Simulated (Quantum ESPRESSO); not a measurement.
# LiF (Fm-3m): phonons against volume

Wanted: mode Grüneisen parameters of LiF and a free-energy fit over volumes.

Measurements to reproduce:
- volume expansion coefficient 99.6 1e-6/K and heat capacity C_P per formula unit 42 J/mol/K near room temperature (given in “High-Throughput Prediction of Finite-Temperature Properties using the Quasi-Harmonic Approximation”, 2016, arXiv:1603.06924)
- volume expansion coefficient 106.5 1e-6/K near room temperature (given in “Descriptors for thermal expansion in solids”, 2017, arXiv:1701.03966)

Program: Quantum ESPRESSO 7.5. Level of theory: DFT LDA, scalar-relativistic, plane waves, GBRV ultrasoft pseudopotentials. Results are calculated unless marked as measured.

**1. Set-up**

Symmetry: Fm-3m, No. 225, cubic system. The conventional cell has a = 4.028 Å, b = 4.028 Å, c = 4.028 Å, α = 90.00°, β = 90.00°, γ = 90.00°. Li has 6 F at 2.01 Å nearest. Nearest to F lie 6 Li at 2.01 Å. Farther neighbours and most contacts between anions are not listed.

As a file:

```cif
data_structure
_symmetry_space_group_name_H-M 'Fm-3m'
_symmetry_Int_Tables_number 225
_cell_length_a 4.0280
_cell_length_b 4.0280
_cell_length_c 4.0280
_cell_angle_alpha 90.000
_cell_angle_beta 90.000
_cell_angle_gamma 90.000
_cell_volume 65.35
loop_
_atom_site_label
_atom_site_type_symbol
_atom_site_symmetry_multiplicity
_atom_site_Wyckoff_symbol
_atom_site_fract_x
_atom_site_fract_y
_atom_site_fract_z
_atom_site_occupancy
Li1 Li 4 a 0.00000 0.00000 0.00000 1
F1 F 4 b 0.50000 0.00000 0.00000 1
```

**2. A first coarse run**

A cheap single point shows whether the cell is a metal or an insulator and how far it is from rest; that sets the k-mesh and the occupations of what follows.

probe.in

```
&CONTROL
  calculation = 'scf'
  prefix      = 'x'
  outdir      = './tmp'
  pseudo_dir  = './pseudo'
  tprnfor     = .true.
  tstress     = .true.
  verbosity   = 'high'
/
&SYSTEM
  ibrav       = 0
  nat         = 2
  ntyp        = 2
  ecutwfc     = 45.0
  ecutrho     = 270.0
  occupations = 'smearing'
  smearing    = 'gaussian'
  degauss     = 0.01
/
&ELECTRONS
  conv_thr         = 1.0d-07
  mixing_beta      = 0.7
  electron_maxstep = 100
/
ATOMIC_SPECIES
 Li      6.9400  Li.upf
 F      18.9984  F.upf
CELL_PARAMETERS angstrom
     0.000000000    2.014000000    2.014000000
     2.014000000    0.000000000    2.014000000
     2.014000000    2.014000000    0.000000000
ATOMIC_POSITIONS crystal
 Li     0.000000000   0.000000000   0.000000000
 F      0.500000000   0.500000000   0.500000000
K_POINTS automatic
 8 8 8 0 0 0
```

Command:

```console
$ OMP_NUM_THREADS=1 mpirun -n 8 pw.x -nk 8 -in probe.in > probe.out
```

Output:

```text
Program PWSCF v.7.5

     This program is part of the open-source Quantum ESPRESSO suite
     for quantum simulation of materials; please cite
         "P. Giannozzi et al., J. Phys.:Condens. Matter 21 395502 (2009);
         "P. Giannozzi et al., J. Phys.:Condens. Matter 29 465901 (2017);
         "P. Giannozzi et al., J. Chem. Phys. 152 154105 (2020);
     in publications or presentations arising from this work. More details at

     Message from routine setup:
     using ibrav=0 with symmetry is DISCOURAGED, use correct ibrav instead

     G-vector sticks info
     --------------------
     sticks:   dense  smooth     PW     G-vecs:    dense   smooth      PW
     Sum         547     361    121                 8363     4573     893

     Using Slab Decomposition

     bravais-lattice index     =            0
     lattice parameter (alat)  =       5.3824  a.u.
     unit-cell volume          =     110.2567 (a.u.)^3
     number of atoms/cell      =            2
     number of atomic types    =            2
     number of electrons       =        10.00
     number of Kohn-Sham states=            9
     kinetic-energy cutoff     =      45.0000  Ry
     charge density cutoff     =     270.0000  Ry
     scf convergence threshold =      1.0E-07
     mixing beta               =       0.7000
     number of iterations used =            8  plain     mixing
     Exchange-correlation=  SLA  PZ   NOGX NOGC
                           (   1   1   0   0   0   0   0)

     celldm(1)=   5.382367  celldm(2)=   0.000000  celldm(3)=   0.000000
     celldm(4)=   0.000000  celldm(5)=   0.000000  celldm(6)=   0.000000

     crystal axes: (cart. coord. in units of alat)
               a(1) = (   0.000000   0.707107   0.707107 )
               a(2) = (   0.707107   0.000000   0.707107 )
               a(3) = (   0.707107   0.707107   0.000000 )

     reciprocal axes: (cart. coord. in units 2 pi/alat)
               b(1) = ( -0.707107  0.707107  0.707107 )
               b(2) = (  0.707107 -0.707107  0.707107 )
               b(3) = (  0.707107  0.707107 -0.707107 )

     PseudoPot. # 1 for Li read from file:
     ./pseudo/Li.upf
     Pseudo is Ultrasoft, Zval =  3.0
     Using radial grid of  751 points,  5 beta functions with:
                l(1) =   0
                l(2) =   0
                l(3) =   0
                l(4) =   1
                l(5) =   1
     Q(r) pseudized with 10 coefficients,  rinner =    1.150   1.150   1.150

     PseudoPot. # 2 for F  read from file:
     ./pseudo/F.upf
     Pseudo is Ultrasoft, Zval =  7.0
     Using radial grid of  799 points,  4 beta functions with:
                l(1) =   0
                l(2) =   0
                l(3) =   1
                l(4) =   1
     Q(r) pseudized with  8 coefficients,  rinner =    0.950   0.950   0.950

     atomic species   valence    mass     pseudopotential
     Li                3.00     6.94000     Li( 1.00)
     F                 7.00    18.99840     F ( 1.00)

     48 Sym. Ops., with inversion, found

                                    s                        frac. trans.

      isym =  1     identity

 cryst.   s( 1) = (     1          0          0      )
                  (     0          1          0      )
                  (     0          0          1      )

 cart.    s( 1) = (  1.0000000 -0.0000000  0.0000000 )
                  ( -0.0000000  1.0000000  0.0000000 )
                  ( -0.0000000  0.0000000  1.0000000 )

      isym =  2     180 deg rotation - cart. axis [0,0,1]

 cryst.   s( 2) = (     0          1         -1      )
                  (     1          0         -1      )
                  (     0          0         -1      )

 cart.    s( 2) = ( -1.0000000  0.0000000  0.0000000 )
                  (  0.0000000 -1.0000000  0.0000000 )
                  (  0.0000000 -0.0000000  1.0000000 )

      isym =  3     180 deg rotation - cart. axis [0,1,0]

 cryst.   s( 3) = (     0         -1          1      )
                  (     0         -1          0      )
                  (     1         -1          0      )

 cart.    s( 3) = ( -1.0000000 -0.0000000 -0.0000000 )
                  (  0.0000000  1.0000000 -0.0000000 )
                  (  0.0000000  0.0000000 -1.0000000 )

      isym =  4     180 deg rotation - cart. axis [1,0,0]

 cryst.   s( 4) = (    -1          0          0      )
                  (    -1          0          1      )
                  (    -1          1          0      )

 cart.    s( 4) = (  1.0000000  0.0000000 -0.0000000 )
                  ( -0.0000000 -1.0000000 -0.0000000 )
                  ( -0.0000000 -0.0000000 -1.0000000 )

      isym =  5     180 deg rotation - cart. axis [1,1,0]

 cryst.   s( 5) = (    -1          0          1      )
[...]
cart.    s( 5) = ( -0.0000000  1.0000000 -0.0000000 )
[...]
isym =  6     180 deg rotation - cart. axis [1,-1,0]

 cryst.   s( 6) = (     0         -1          0      )
[...]
cart.    s( 6) = (  0.0000000 -1.0000000 -0.0000000 )
[...]
isym =  7      90 deg rotation - cart. axis [0,0,-1]

 cryst.   s( 7) = (     0          1          0      )
[...]
cart.    s( 7) = (  0.0000000  1.0000000  0.0000000 )
[...]
isym =  8      90 deg rotation - cart. axis [0,0,1]

 cryst.   s( 8) = (     1          0         -1      )
[...]
cart.    s( 8) = ( -0.0000000 -1.0000000  0.0000000 )
[...]
isym =  9     180 deg rotation - cart. axis [1,0,1]

 cryst.   s( 9) = (    -1          1          0      )
[...]
cart.    s( 9) = (  0.0000000  0.0000000  1.0000000 )
[...]
isym = 10     180 deg rotation - cart. axis [-1,0,1]

 cryst.   s(10) = (     0          0         -1      )
[...]
cart.    s(10) = ( -0.0000000  0.0000000 -1.0000000 )
[...]
isym = 11      90 deg rotation - cart. axis [0,1,0]

 cryst.   s(11) = (     0          0          1      )
[...]
cart.    s(11) = ( -0.0000000 -0.0000000  1.0000000 )
[...]
isym = 12      90 deg rotation - cart. axis [0,-1,0]

 cryst.   s(12) = (     1         -1          0      )
[...]
cart.    s(12) = (  0.0000000 -0.0000000 -1.0000000 )
[...]
isym = 13     180 deg rotation - cart. axis [0,1,1]

 cryst.   s(13) = (     1          0          0      )
[...]
cart.    s(13) = ( -1.0000000  0.0000000 -0.0000000 )
[...]
19.7289

     occupation numbers
     1.0000   1.0000   1.0000   1.0000   1.0000   0.0000   0.0000   0.0000
     0.0000

          k =-0.2652-0.4419 0.4419 (   567 PWs)   bands (ev):

[...]
occupation numbers
[...]
k =-0.1768-0.3536 0.3536 (   567 PWs)   bands (ev):

[...]
occupation numbers
[...]
k =-0.0884-0.2652 0.2652 (   559 PWs)   bands (ev):

[...]
occupation numbers
[...]
k = 0.0000-0.1768 0.1768 (   559 PWs)   bands (ev):

[...]
occupation numbers
[...]
k = 0.3536 0.0000 0.0000 (   560 PWs)   bands (ev):

[...]
occupation numbers
[...]
k = 0.4419 0.0884-0.0884 (   562 PWs)   bands (ev):

[...]
occupation numbers
[...]
k =-0.1768-0.5303 0.5303 (   558 PWs)   bands (ev):

[...]
occupation numbers
[...]
k =-0.0884-0.4419 0.4419 (   562 PWs)   bands (ev):

[...]
occupation numbers
[...]
k = 0.0000-0.3536 0.3536 (   554 PWs)   bands (ev):

[...]
k = 0.5303-0.0000 0.0000 (   568 PWs)   bands (ev):

[...]
k =-0.0884-0.6187 0.6187 (   564 PWs)   bands (ev):

[...]
k = 0.0000-0.5303 0.5303 (   548 PWs)   bands (ev):

[...]
k =-0.7071 0.0000 0.0000 (   588 PWs)   bands (ev):

[...]
k = 0.3536 0.1768 0.0000 (   561 PWs)   bands (ev):

[...]
occupation numbers
[...]
k =-0.2652-0.4419 0.6187 (   560 PWs)   bands (ev):

[...]
occupation numbers
[...]
k =-0.1768-0.3536 0.5303 (   560 PWs)   bands (ev):

[...]
occupation numbers
[...]
k =-0.1768-0.5303 0.7071 (   567 PWs)   bands (ev):

[...]
occupation numbers
[...]
k =-0.0884-0.4419 0.6187 (   558 PWs)   bands (ev):

   -39.1538 -18.4600  -1.9809  -1.2202  -0.2858  14.1858  15.3600  18.2327
    19.4681

     occupation numbers
     1.0000   1.0000   1.0000   1.0000   1.0000   0.0000   0.0000   0.0000
     0.0000

          k = 0.0000-0.3536 0.5303 (   561 PWs)   bands (ev):

   -39.1565 -18.5001  -1.6104  -1.4738  -0.1426  13.6662  15.2592  18.6961
    19.3538

     occupation numbers
     1.0000   1.0000   1.0000   1.0000   1.0000   0.0000   0.0000   0.0000
     0.0000

          k =-0.7071 0.1768-0.0000 (   564 PWs)   bands (ev):

   -39.1515 -18.4105  -2.3850  -0.9200  -0.4625  14.9047  15.7516  17.5436
    19.7704

     occupation numbers
     1.0000   1.0000   1.0000   1.0000   1.0000   0.0000   0.0000   0.0000
     0.0000

          k =-0.7071 0.3536 0.0000 (   560 PWs)   bands (ev):

   -39.1508 -18.4257  -1.6926  -1.6926  -0.3519  15.1045  15.1045  17.4648
    19.3776

     occupation numbers
     1.0000   1.0000   1.0000   1.0000   1.0000   0.0000   0.0000   0.0000
     0.0000

     the Fermi energy is     4.6911 ev

!    total energy              =     -63.13801498 Ry
     estimated scf accuracy    <       0.00000002 Ry
     smearing contrib. (-TS)   =      -0.00000000 Ry
     internal energy E=F+TS    =     -63.13801498 Ry

     The total energy is F=E-TS. E is the sum of the following terms:
     one-electron contribution =     -26.95335034 Ry
     hartree contribution      =      17.26830487 Ry
     xc contribution           =     -12.50469284 Ry
     ewald contribution        =     -40.94827666 Ry

     convergence has been achieved in   6 iterations

     Forces acting on atoms (cartesian axes, Ry/au):

     atom    1 type  1   force =     0.00000000    0.00000000   -0.00000000
     atom    2 type  2   force =    -0.00000000   -0.00000000    0.00000000
     The non-local contrib.  to forces
     atom    1 type  1   force =     0.00000000    0.00000000    0.00000000
     atom    2 type  2   force =    -0.00000000   -0.00000000    0.00000000
     The ionic contribution  to forces
     atom    1 type  1   force =     0.00000000    0.00000000    0.00000000
     atom    2 type  2   force =     0.00000000    0.00000000    0.00000000
     The local contribution  to forces
     atom    1 type  1   force =    -0.00000000   -0.00000000   -0.00000000
     atom    2 type  2   force =    -0.00000000   -0.00000000   -0.00000000
     The core correction contribution to forces
     atom    1 type  1   force =     0.00000000    0.00000000    0.00000000
     atom    2 type  2   force =     0.00000000    0.00000000    0.00000000
     The Hubbard contrib.    to forces
     atom    1 type  1   force =     0.00000000    0.00000000    0.00000000
     atom    2 type  2   force =     0.00000000    0.00000000    0.00000000
     The SCF correction term to forces
     atom    1 type  1   force =    -0.00000000    0.00000000   -0.00000000
     atom    2 type  2   force =    -0.00000000   -0.00000000    0.00000000

     Total force =     0.000000     Total SCF correction =     0.000000

     Computing stress (Cartesian axis) and pressure

          total   stress  (Ry/bohr**3)                   (kbar)     P=      -62.27
  -0.00042332  -0.00000000  -0.00000000          -62.27       -0.00       -0.00
  -0.00000000  -0.00042332  -0.00000000           -0.00      -62.27       -0.00
  -0.00000000  -0.00000000  -0.00042332           -0.00       -0.00      -62.27

     kinetic stress (kbar)  18773.90      0.00     -0.00
                                0.00  18773.90      0.00
                               -0.00     -0.00  18773.90

     local   stress (kbar)  -3190.69      0.00      0.00
                                0.00  -3190.69      0.00
                                0.00      0.00  -3190.69

     nonloc. stress (kbar)     96.61      0.00     -0.00
                                0.00     96.61      0.00
                                0.00      0.00     96.61

     hartree stress (kbar)   7679.82      0.00      0.00
                                0.00   7679.82      0.00
                                0.00      0.00   7679.82

     exc-cor stress (kbar)  -5210.78      0.00      0.00
                                0.00  -5210.78      0.00
                                0.00      0.00  -5210.78

     corecor stress (kbar)      0.00      0.00      0.00
                                0.00      0.00      0.00
                                0.00      0.00      0.00

     ewald   stress (kbar) -18211.14     -0.00      0.00
                               -0.00 -18211.14      0.00
                                0.00      0.00 -18211.14

     hubbard stress (kbar)      0.00      0.00      0.00
                                0.00      0.00      0.00
                                0.00      0.00      0.00

     DFT-D   stress (kbar)      0.00      0.00      0.00
[...]
XDM     stress (kbar)      0.00      0.00      0.00
[...]
dft-nl  stress (kbar)      0.00      0.00      0.00
                                0.00      0.00      0.00
                                0.00      0.00      0.00

     TS-vdW  stress (kbar)      0.00      0.00      0.00
                                0.00      0.00      0.00
                                0.00      0.00      0.00

     MDB     stress (kbar)      0.00      0.00      0.00
                                0.00      0.00      0.00
                                0.00      0.00      0.00

     3D-RISM stress (kbar)      0.00      0.00      0.00
                                0.00      0.00      0.00
                                0.00      0.00      0.00

     Writing all to output data dir ./tmp/x.save/ :
     XML data file, charge density, pseudopotentials, collected wavefunctions

   JOB DONE.
```

The job ended after 1.1 s (8 MPI ranks of Arm Neoverse V2, shared host).

Numbers from this step:

```
volume per atom   : 8.169 Å³
pressure          : -6.227 GPa
gap on the k-mesh : 8.813 eV
```

The start is under -6.2 GPa at this level and looks like an insulator or semiconductor on this mesh.

(Continued in part 2 of 8.)

[Logs are printed without paths, hosts, clocks, repeated set-up lines and the standing remarks that a program may print on its own settings, such as how far it seeks lower states.]

[Hosts, paths, dates, database ids (printed as entryN), source tags and the programs' standing remarks are cut or masked in the printed files.]

[A step with changed settings may run another functional than the one named; its input shows which.]

[Of the runs on displaced cells, only some may be shown.]
